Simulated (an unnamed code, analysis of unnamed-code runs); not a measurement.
**BeH2 (Ibam):V_H (site 1), thermodynamic levels from a 72-atom cell**

Aim: at which Fermi levels does V_H (site 1) in BeH2 (Ibam) change its charge? The model is a cell of 72 host atoms with 1 H taken out.

Calculated with the unnamed code; place-levels on LDA runs: charge-transition levels and formation energies with image-charge correction and potential alignment at the atomic sites.

## 1. The starting structure

The cell holds 71 atoms: 24 Be and 47 H. Its edges and angles: a = 11.393 Å, b = 8.400 Å, c = 9.480 Å, α = 78.9°, β = 46.3°, γ = 54.7°. It derives from BeH2 (space group Ibam). Nearest the centre at fractional (0.749, 0.406, 0.341): Be12 at 1.42 Å, Be4 at 1.43 Å, H32 at 2.10 Å, H39 at 2.30 Å, H52 at 2.31 Å, H48 at 2.37 Å, H68 at 2.40 Å, H46 at 2.43 Å.

Screening for the image-charge correction: ε∞ = (3.63, 3.74, 3.59), ε0 = (4.37, 5.16, 5.26), from a response run on this crystal (DFPT, PBEsol) at that run's own cell.

The cell's shortest repeat is 7.8 Å.

## 2. The runs of each charge state

Levels follow from differences of total energies between charge states, each relaxed by itself.

Each atom starts 0.03 Å or so off its site in a random direction. Forces are taken at the zone centre alone. The cell holds 1 electron fewer than the neutral one, with a uniform background that keeps it neutral on the whole.

The sampling was tested on the host first: at the k-points planned (1x1x1 Gamma-centred) its energy lies 0.019 eV an atom from the dense-mesh value, under the bound of 0.02 eV set for this test; that bounds the host's error, not the defect's.

One of the inputs; charge, spin and start change from state to state.

qp1.relax_smeared/input.yaml

```yaml
crystal:
  lattice:
    - [0.0, 8.63441425, 7.43257972]
    - [3.91412781, 0.0, 7.43257972]
    - [3.91412781, 8.63441425, 0.0]
  atoms:
    - { symbol: Be, position: [0.125, 0.625, 0.375] }
    - { symbol: Be, position: [0.375, 0.875, 0.625] }
    - { symbol: Be, position: [0.625, 0.125, 0.875] }
[... 1 atom line left out ...]
    - { symbol: Be, position: [0.125, 0.625, 0.875] }
[... 2 atom lines left out ...]
    - { symbol: Be, position: [0.875, 0.375, 0.625] }
[... 4 atom lines left out ...]
    - { symbol: Be, position: [0.14445649, 0.35554351, 0.02367958] }
    - { symbol: Be, position: [0.39445649, 0.60554351, 0.27367958] }
[... 5 atom lines left out ...]
    - { symbol: Be, position: [0.85554351, 0.64445649, 0.97632042] }
[... 3 atom lines left out ...]
    - { symbol: Be, position: [0.97632042, 0.52367958, 0.35554351] }
    - { symbol: H, position: [0.15915181, 0.99563702, 0.25128325] }
[... 7 atom lines left out ...]
    - { symbol: H, position: [0.25128325, 0.59392792, 0.65915181] }
[... 3 atom lines left out ...]
    - { symbol: H, position: [0.09392792, 0.75128325, 0.99563702] }
[... 2 atom lines left out ...]
    - { symbol: H, position: [0.84392792, 0.50128325, 0.74563702] }
[... 4 atom lines left out ...]
    - { symbol: H, position: [0.21094124, 0.28905876, 0.46713483] }
[... 1 atom line left out ...]
    - { symbol: H, position: [0.71094124, 0.78905876, 0.96713483] }
[... 1 atom line left out ...]
    - { symbol: H, position: [0.03286517, 0.46713483, 0.78905876] }
[... 3 atom lines left out ...]
    - { symbol: H, position: [0.03905876, 0.96094124, 0.78286517] }
[... 2 atom lines left out ...]
    - { symbol: H, position: [0.78905876, 0.71094124, 0.53286517] }
[... 2 atom lines left out ...]
    - { symbol: H, position: [0.65607208, -0.00128325, 0.75436298] }
[... 1 atom line left out ...]
    - { symbol: H, position: [-0.00128325, 0.65607208, 0.59084819] }
[... 7 atom lines left out ...]
    - { symbol: H, position: [0.09084819, 0.25436298, -0.00128325] }
[... 1 atom line left out ...]
    - { symbol: H, position: [0.59084819, 0.75436298, 0.49871675] }
    - { symbol: H, position: [0.84084819, 0.00436298, 0.74871675] }
  supercell: [1, 1, 1]
  defects: [{ vacancy: 63 }]
total_charge: 1
basis:
  ecutwfc: 420
  xc_grid: 2
hamiltonian:
  xc: lda
kpoints:
  mp_grid: { grid: [1, 1, 1] }
scf:
  occupations: { method: fermi_dirac, width: 0.01 }
  max_iter: 100
output:
  forces: true
  charged_corrections: { epsilon: [3.63, 3.74, 3.59], static_epsilon: [4.37, 5.16, 5.26] }
relax:
  f_tol: 0.01
  max_steps: 80
  random_displacement: { amplitude: 0.03, seed: 7 }
checkpoint:
  write: "../qp1.relax_smeared.run"
  compress: false
  write_wavefunctions: true
  write_every: 100000
```

The run is started by

```bash
$ dft run input.yaml --threads 4 --pin off --max-ram 7536MiB --backend cpu --events-out ev --progress --plain --runs-dir out
```

The run of this state that the levels use, under LDA:

qp1.point/input.yaml

```yaml
crystal:
  checkpoint: "../qp1.relax_smeared.run"
  host: checkpoint
total_charge: 1
basis:
  ecutwfc: 420
  xc_grid: 2
hamiltonian:
  xc: lda
kpoints:
  mp_grid: { grid: [1, 1, 1] }
scf:
  occupations: { method: fermi_dirac, width: 0.01 }
  max_iter: 100
output:
  forces: true
  eigenvalues: true
  charged_corrections:
    epsilon: [3.63, 3.74, 3.59]
    static_epsilon: [4.37, 5.16, 5.26]
    defect_position: [0.748717, 0.406072, 0.340848]
  eigenstates: { localisation: true }
  populations: true
  band_densities: [{ bands: [v1, v1] }, { bands: [c1, c1] }]
  write_density: true
  write_potential: true
  volumetric_format: npy
checkpoint:
  write: "../qp1.point.run"
  compress: false
  write_wavefunctions: false
  write_every: 100000
```

Relaxations under LDA at the zone centre alone; times on 4 threads of Intel Xeon Platinum 8488C (Sapphire Rapids), shared host:

```
charge  moment (μB)  occupations    outcome  steps  largest displacement against the far atoms (Å)   time
    +1            0  fermi-dirac  converged     14                                            0.92   13 s
     0            1  fermi-dirac  converged      5                                            0.29  8.9 s
```

Single points under LDA at the zone centre alone; times on 4 threads of Intel Xeon Platinum 8488C (Sapphire Rapids), shared host:

```csv
charge,moment (μB),occupations,outcome,time
+1,0,fermi-dirac,converged,1.6 s
0,1,fermi-dirac,converged,6.9 s
```

Distances (Å) from the ideal centre to the nearest atoms after relaxation with LDA:

```csv
charge,moment (μB),1.,2.,3.,4.,5.,6.
0,1,Be 1.44,Be 1.49,H 2.05,H 2.11,H 2.31,H 2.33
+1,0,H 2.16,H 2.20,Be 2.22,Be 2.31,H 2.32,H 2.32
```

## 3. Levels against the band edges, LDA

A charged cell interacts with its images and the background, and its potential has another zero than the host's. place-levels removes the first by a point-charge model, screened by the static dielectric constant since the ions have relaxed around the charge, and the second by comparing potentials at atoms far from the defect.

The host is a run of the defect-free crystal in the same cutoffs, grids and k-points, so that basis and sampling errors cancel in part in the differences. Its band edges come from a run of the primitive cell that searches the zone for them. Chemical potentials are energies per atom of H (H2 molecule), run with the same functional and cutoff.

levels.point.yaml

```yaml
host:
  run: host.point.run
  levels_from: { run: edges.point.run }
states: [qp1.point.run, q0_M1.point.run]
geometry_from:
  qp1.point.run: qp1.relax_smeared.run
  q0_M1.point.run: q0_M1.relax_smeared.run
  host.point.run: host.relax.run
chemical_potentials:
  H:
    energy: -15.478237
    dataset: "<sha256 of the dataset>"
epsilon: [3.63, 3.74, 3.59]
static_epsilon: [4.37, 5.16, 5.26]
vertical:
  - { from: qp1.point.run, to: qp1.point_neutral.run }
```

The run is started by

```bash
$ dft place-levels levels.point.yaml -- --threads 4 --pin off --max-ram 7536MiB
```

The log of the run:

```text
[... repeated set-up lines and file paths are left out, and long positions are rounded to six places ...]
(+1/0) 3.342 eV above the valence edge, 1.509 eV under the conduction edge
formation energy of charge +1: -1.337 eV with the Fermi level at the valence edge
formation energy of charge 0: +2.005 eV with the Fermi level at the valence edge
vertical +1 to 0: no energy, since no alignment is typed
  the change from vertical[0].from (qp1.point.run) to vertical[0].to (qp1.point_neutral.run): by its potential at epsilon [3.63, 3.74, 3.59] it stands at 0.879 0.380 0.278, with an rms radius of about 3.0 Å (1.5 2.0 1.7 Å across the planes of the cell's [...]
  edges by lda of host.levels_from (edges.point.run), its mesh sampled to repeats of 31.31 Å (the valence edge +0.024 eV and the conduction edge -0.007 eV from those of the host's own run), gap 4.851 eV; the host is sampled to repeats of 7.83 Å
  the defect's cells are sampled to repeats of 7.83 Å, like sampling
  charge +1: -2854.7940 eV with its correction of +0.223 eV, at epsilon [4.37, 5.16, 5.26], aligned at sites: -0.3046 eV, mean over 9 atomic sites at or beyond 3.91 Å from the defect at [0.7487, 0.4061, 0.3408], with +0.000000 for the charge's moments and [...]
  charge 0: +0.000 eV for its dipole among its images, +0.006 omitted
  of states[0] (qp1.point.run): it parts from the run at its places by a charge that spreads by about 2 Å along one vector (1.1 Å or more is wide), by its potential at epsilon [3.63, 3.74, 3.59], taken for that of held ions (one typed too small widens it), [...]
  of states[1] (q0_M1.point.run): its only k-point is the zone centre, where a defect's energies can be off by tenths of an eV or more: see "From the zone centre to a mesh" in the quickstart; [...]
  of vertical[0].from (qp1.point.run): its only k-point is the zone centre, where a defect's energies can be off by tenths of an eV or more: see "From the zone centre to a mesh" in the quickstart; [...]
  vertical[0].to (qp1.point_neutral.run): levels filled in part (TS 0.004 eV): its energy is of no whole electron's
  of vertical[0].to (qp1.point_neutral.run): its only k-point is the zone centre, where a defect's energies can be off by tenths of an eV or more: see "From the zone centre to a mesh" in the quickstart; [...]
```

Elapsed: 0.19 s, on 4 threads of Intel Xeon Platinum 8488C (Sapphire Rapids), shared host.

Levels between the charges placed, in eV above the valence top:

|  | gap (eV) | (+1/0) |
| --- | --- | --- |
| LDA | 4.85 | 3.34 |

Corrections by state:

```csv
charge,moment (μB),image terms and alignment (eV),band filling (eV),ε used,"over the lowest of its charge, as the program ranks them, band filling apart (eV)"
+1,0.0,0.223,-,"principal values (4.37, 5.16, 5.26)",0.000
0,1.0,0.000,-,-,0.000
```

The charged structures listed were also run neutral, and place-levels reads from each pair, by the potential or the spins, how wide the charge is by which they differ; that can be the carrier of either run.

```
charge  rms radius (Å)  spread where it is widest against the cell (Å)  wide from (Å)  reading
    +1             3.0                                            1.98           1.11     wide
```

The neutral runs of these pairs need not share the spin of the lowest neutral state, and very wide values only mean spread over the cell.

From the program's caveats on the states, each cut to its opening words:

- charge +1: it parts from the run at its places by a charge that spreads by about 2 Å along one vector (1.1 Å or more is wide), by its potential at epsilon [3.63, 3.74, [...]
- charge +1, 0 (1 μB): its only k-point is the zone centre, where a defect's energies can be off by tenths of an eV or more
- charge +1: its alignment with the host at atomic sites is doubtful: the mean over the far sites moves by +0.3553 eV from their farther parts to their nearer, more than [...]
- charge +1: its alignment with the host at atomic sites is doubtful: the bonds of the host's hydrogens, which are not read, differ in the charged cell from the host's by [...]
- charge +1: the far atoms show a dipole or second moment of the defect's charge, for which the correction takes or leaves out 0.366 eV: further moments aren't read, and [...]
- charge +1: its displacements don't fall off away from the defect: farther atoms stand 0.066 Å off the host's places
- charge 0 (1 μB): its displacements don't fall off away from the defect: farther atoms stand 0.021 Å off the host's places

Chemical potentials of the elements' reference phases, run alike. Formation energies (elemental references), with the Fermi level at the valence top and at the conduction bottom (gap 4.85 eV):

| charge | at valence top (eV) | at conduction bottom (eV) | correction included (eV) |
| --- | --- | --- | --- |
| +1 | -1.34 | 3.51 | 0.22 |
| 0 | 2.00 | 2.00 | 0.00 |

```csv
Fermi level (eV),lowest formation energy (eV)
0.00,-1.34
0.44,-0.90
0.88,-0.46
1.32,-0.02
1.76,0.43
2.20,0.87
2.65,1.31
3.09,1.75
3.53,2.00
3.97,2.00
4.41,2.00
4.85,2.00
```

## 4. Outcome

| Item | Value |
| --- | --- |
| gap of the host | 4.85 eV (LDA) |
| level (plus 1/0) | 3.34 eV above the valence top |
| lowest of the charges placed, just above the valence top (0.02 eV) | +1 |
| lowest of the charges placed, just below the conduction bottom (0.02 eV) | 0 |
| lowest formation energy at mid-gap of the charges run, elemental references | 1.09 eV |

What this shows: Of the charges placed (0 and +1), the lowest changes at 3.34 eV (+1/0) above the valence top, in a gap of 4.85 eV. Charges above +1 and below 0 were not placed, so these runs say nothing of levels that involve them. States placed: +1 at 0 μB; 0 at 1 μB. Other spin states or structures, where not listed, weren't placed. The program doubts the alignment of potentials for at least one state, a sign that the cell is small. Limits: sampling at the zone centre alone can move energies of charged and open-shell states by tenths of an eV or more in cells of this size; the images are only 7.8 Å apart; LDA makes the gap too small and tends to spread out bound carriers.

[Logs are printed without paths, hosts, clocks, repeated set-up lines and the standing remarks that a program may print on its own settings, such as how far it seeks lower states.]

[Hosts, paths, dates, database ids (printed as entryN), source tags and the programs' standing remarks are cut or masked in the printed files.]

[Where a table of states has a column of steps, it counts the stored structures, which are thinned; the runs took as many ionic steps or more.]

[A defect's name tells the site on which it was built; relaxed atoms can leave that site.]

[For some hosts the program warned that the k-mesh of the response run may be too coarse for force constants and the static dielectric constant; such warnings are not shown here.]
